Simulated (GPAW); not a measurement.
# Cost against accuracy in the optics of BaTiO3, part 2 of 2

Aim: to see which settings the spectrum of BaTiO3 depends on, and what each costs.

GPAW 26.7.0; DFT, PBE, plane-wave PAW (GPAW data sets), scalar-relativistic, RPA, optical limit.

So far, electronic dielectric constant ε∞, mean over x, y and z (by symmetry where fewer were run): step 4 (dielectric function, RPA) 6.11.

## Step 8: Scissors of 1.6 eV

df.py reads:

```python
from gpaw.response.df import DielectricFunction

df = DielectricFunction('full.gpw', frequencies={'type': 'nonlinear', 'domega0': 0.03, 'omega2': 8},
                        ecut=50,
                        eta=0.15,
                        nbands=51,
                        eshift=1.6,
                        txt='df.txt')
for direction in ['x']:
    df.get_dielectric_function(xc='RPA', direction=direction, filename=f'df_{direction}.csv')
```

Launch:

```console
OMP_NUM_THREADS=1 python df.py
```

Numbers of over 12 decimals in the logs are rounded to 6 here.

Log:

```text
Using integrator: PointIntegrator
NonLinearFrequencyDescriptor(from 0.000 to 88.070 eV, 529 points)
Nonperiodic BCs:  [False False False]
Using integrator: PointIntegrator
NonLinearFrequencyDescriptor(from 0.000 to 88.070 eV, 529 points)
Nonperiodic BCs:  [False False False]

Calculating chi0 body with:
    Ground state adapter containing:
    Number of spins: 1
    Number of kpoints: 343
    Number of irreducible kpoints: 20
    Number of completely occupied states: 20
    Number of partially occupied states: 20

    Linear response parametrization:
    q_c: [0.0, 0.0, 0.0]
[...]
Calculating chi0 optical extensions with:
    Ground state adapter containing:
    Number of spins: 1
    Number of kpoints: 343
    Number of irreducible kpoints: 20
    Number of completely occupied states: 20
    Number of partially occupied states: 20

    Linear response parametrization:
    Number of frequency points: 529
    Planewave cutoff: 50.0
    Number of bands: 51
    Number of planewaves: 57
    Broadening (eta): 0.15
Integrating chi0 head and wings.

Symmetries of q_c:
    Direct symmetries (Uq -> q): 48
    Indirect symmetries (TUq -> q): 0
In total 48 allowed symmetries.

20 groups of equivalent kpoints. 94.169096% reduction.

Integral kind: spectral function wings
```

Wall time 8.6 s (1 thread of Arm Neoverse V2, shared host); peak memory 0.35 GiB.

Read-outs, printed or worked out from the files:

```
electronic dielectric constant ε∞, mean over x, y and z (by symmetry where fewer were run) : 5.001
```

The runs together. Table of Im ε by photon energy; read off at these points:

| photon energy (eV) | base run | scissors of 1.6 eV |
| --- | --- | --- |
| 0.000 | 0 | 0 |
| 0.250 | 0.0181 | 0.00617 |
| 0.500 | 0.0375 | 0.0125 |
| 0.750 | 0.0601 | 0.0191 |
| 1.000 | 0.0886 | 0.0263 |
| 1.250 | 0.129 | 0.0343 |
| 1.500 | 0.199 | 0.0434 |
| 1.750 | 0.382 | 0.0540 |
| 2.000 | 0.858 | 0.0670 |
| 2.250 | 1.06 | 0.0834 |
| 2.500 | 1.67 | 0.105 |
| 2.750 | 2.36 | 0.137 |
| 3.000 | 3.22 | 0.189 |
| 3.250 | 4.51 | 0.303 |
| 3.500 | 5.37 | 0.677 |
| 3.750 | 5.14 | 1.02 |
| 4.000 | 7.33 | 1.50 |
| 4.068 | 7.63 | 1.62 |
| 4.250 | 6.96 | 2.13 |
| 4.500 | 5.98 | 2.99 |
| 4.750 | 3.99 | 3.91 |
| 5.000 | 3.79 | 5.42 |
| 5.250 | 3.48 | 4.92 |
| 5.500 | 2.45 | 6.36 |
| 5.665 | 2.76 | 7.67 |
| 5.750 | 2.74 | 7.41 |
| 6.000 | 3.28 | 6.63 |
| 6.250 | 3.42 | 4.88 |
| 6.500 | 3.18 | 3.51 |
| 6.750 | 3.45 | 3.83 |
| 7.000 | 4.69 | 2.67 |
| 7.097 | 4.99 | 2.46 |
| 7.250 | 4.41 | 2.74 |
| 7.500 | 4.10 | 2.94 |
| 7.750 | 3.80 | 3.32 |
| 7.966 | 4.70 | 3.47 |
| 8.000 | 4.63 | 3.40 |
| 8.250 | 3.95 | 3.15 |
| 8.500 | 4.22 | 4.10 |
| 8.641 | 4.72 | 4.90 |
| 8.704 | 4.72 | 4.98 |
| 8.750 | 4.59 | 4.84 |
| 9.000 | 3.94 | 4.18 |
| 9.250 | 4.21 | 3.77 |
| 9.500 | 3.89 | 4.44 |
| 9.750 | 3.53 | 4.03 |
| 10.000 | 3.72 | 3.96 |
| 10.250 | 3.92 | 4.71 |
| 10.500 | 3.46 | 4.14 |
| 10.750 | 2.84 | 4.12 |
| 11.000 | 2.63 | 4.10 |
| 11.250 | 2.46 | 3.56 |
| 11.500 | 2.22 | 3.61 |
| 11.750 | 2.10 | 3.97 |
| 12.000 | 1.85 | 3.66 |
| 12.250 | 1.44 | 3.04 |
| 12.500 | 1.29 | 2.75 |
| 12.750 | 1.19 | 2.54 |
| 13.000 | 0.910 | 2.23 |
| 13.250 | 0.944 | 2.19 |
| 13.500 | 0.684 | 2.00 |
| 13.750 | 0.608 | 1.63 |

ε∞ goes from 6.11 to 5.00, at about the same cost with the bands' step included (this step alone took 8.6 s, against 8.6 s).

## Step 9: Scissors of 2 eV

df.py: that of step 8 with these lines changed.

```diff
@@ -6,3 +6,3 @@
                         nbands=51,
-                        eshift=1.6,
+                        eshift=2.0,
                         txt='df.txt')
```

Launch:

```console
OMP_NUM_THREADS=1 python df.py
```

Log:

```text
Using integrator: PointIntegrator
NonLinearFrequencyDescriptor(from 0.000 to 88.070 eV, 529 points)
Nonperiodic BCs:  [False False False]
Using integrator: PointIntegrator
NonLinearFrequencyDescriptor(from 0.000 to 88.070 eV, 529 points)
Nonperiodic BCs:  [False False False]

Calculating chi0 body with:
    Ground state adapter containing:
    Number of spins: 1
    Number of kpoints: 343
    Number of irreducible kpoints: 20
    Number of completely occupied states: 20
    Number of partially occupied states: 20

    Linear response parametrization:
    q_c: [0.0, 0.0, 0.0]
[...]
Calculating chi0 optical extensions with:
    Ground state adapter containing:
    Number of spins: 1
    Number of kpoints: 343
    Number of irreducible kpoints: 20
    Number of completely occupied states: 20
    Number of partially occupied states: 20

    Linear response parametrization:
    Number of frequency points: 529
    Planewave cutoff: 50.0
    Number of bands: 51
    Number of planewaves: 57
    Broadening (eta): 0.15
Integrating chi0 head and wings.

Symmetries of q_c:
    Direct symmetries (Uq -> q): 48
    Indirect symmetries (TUq -> q): 0
In total 48 allowed symmetries.

20 groups of equivalent kpoints. 94.169096% reduction.

Integral kind: spectral function wings
```

Wall time 8.8 s (1 thread); peak memory 0.35 GiB.

Read-outs, printed or worked out from the files:

| Quantity | Value |
| --- | --- |
| electronic dielectric constant ε∞, mean over x, y and z (by symmetry where fewer were run) | 4.808 |

The runs together. Table of Im ε by photon energy; read off at these points:

| photon energy (eV) | base run | scissors of 2 eV |
| --- | --- | --- |
| 0.00 | 0 | 0 |
| 0.50 | 0.0375 | 0.0102 |
| 1.00 | 0.0886 | 0.0213 |
| 1.50 | 0.199 | 0.0344 |
| 2.00 | 0.858 | 0.0516 |
| 2.50 | 1.67 | 0.0766 |
| 3.00 | 3.22 | 0.119 |
| 3.50 | 5.37 | 0.225 |
| 4.00 | 7.33 | 0.881 |
| 4.07 | 7.63 | 1.00 |
| 4.50 | 5.98 | 1.70 |
| 5.00 | 3.79 | 3.25 |
| 5.50 | 2.45 | 5.38 |
| 6.00 | 3.28 | 7.35 |
| 6.07 | 3.31 | 7.66 |
| 6.50 | 3.18 | 6.02 |
| 7.00 | 4.69 | 3.81 |
| 7.10 | 4.99 | 3.88 |
| 7.50 | 4.10 | 2.46 |
| 8.00 | 4.63 | 3.27 |
| 8.50 | 4.22 | 3.20 |
| 8.64 | 4.72 | 3.13 |
| 9.00 | 3.94 | 4.70 |
| 9.09 | 3.99 | 4.99 |
| 9.50 | 3.89 | 4.09 |
| 10.00 | 3.72 | 4.61 |
| 10.50 | 3.46 | 4.24 |
| 11.00 | 2.63 | 3.96 |
| 11.50 | 2.22 | 3.90 |
| 12.00 | 1.85 | 3.73 |
| 12.50 | 1.29 | 3.46 |
| 13.00 | 0.910 | 2.64 |
| 13.50 | 0.684 | 2.23 |

ε∞ goes from 6.11 to 4.81, at about the same cost with the bands' step included (this step alone took 8.8 s, against 8.6 s).

## Step 10: Cost and result

Times include the step that made the bands; memory is that of the last step alone.

Times are for 1 thread of Arm Neoverse V2, shared host. The series side by side:

| no. | run | electronic dielectric constant ε∞, mean over x, y and z (by symmetry where fewer were run) | time | memory (GiB) |
| --- | --- | --- | --- | --- |
| 1 | dielectric function, RPA | 6.115 | 45 s | 0.35 |
| 2 | scissors of 0.4 eV | 5.767 | 45 s | 0.35 |
| 3 | scissors of 0.8 eV | 5.474 | 45 s | 0.35 |
| 4 | scissors of 1.2 eV | 5.222 | 45 s | 0.35 |
| 5 | scissors of 1.6 eV | 5.001 | 45 s | 0.35 |
| 6 | scissors of 2 eV | 4.808 | 45 s | 0.35 |

## Step 11: Summary of results

```yaml
electronic_dielectric_constant_eps_infinity_mean_over_x_y_and_z_by_symmetry_where_fewer_were_run_rpa: 6.11
```

What this shows: ε∞ moves most in “scissors of 2 eV” (-21 %), “scissors of 1.6 eV” (-18 %) and “scissors of 1.2 eV” (-15 %). On the mesh the gap is 1.84 eV and the least direct gap 1.92 eV, so on this mesh the band edges lie at different points. Across the runs of step 10 the electronic dielectric constant ε∞, mean over x, y and z (by symmetry where fewer were run) runs from 4.81 (scissors of 2 eV) to 6.11 (dielectric function, RPA). Excitons and phonon-assisted transitions are missing; PBE gaps are as a rule too small, which pulls the onset down and ε∞ up. Spin-orbit coupling is left out although heavy atoms are present. In this version of GPAW the matrix elements of the optical limit are incomplete, which can lower ε − 1 by up to a tenth where first-row anions or d states rule, and shift it by more in d metals. In the base run the sum runs over mesh points 0.22 Å⁻¹ apart with no interpolation, so peaks are partly noise of the mesh and static values carry its error.

[Machine, clock and banner lines and Python warnings are left out of the logs.]

[Logs are printed without paths, hosts, clocks, repeated set-up lines and the standing remarks that a program may print on its own settings, such as how far it seeks lower states.]

[Hosts, paths, dates, database ids (printed as entryN), source tags and the programs' standing remarks are cut or masked in the printed files.]
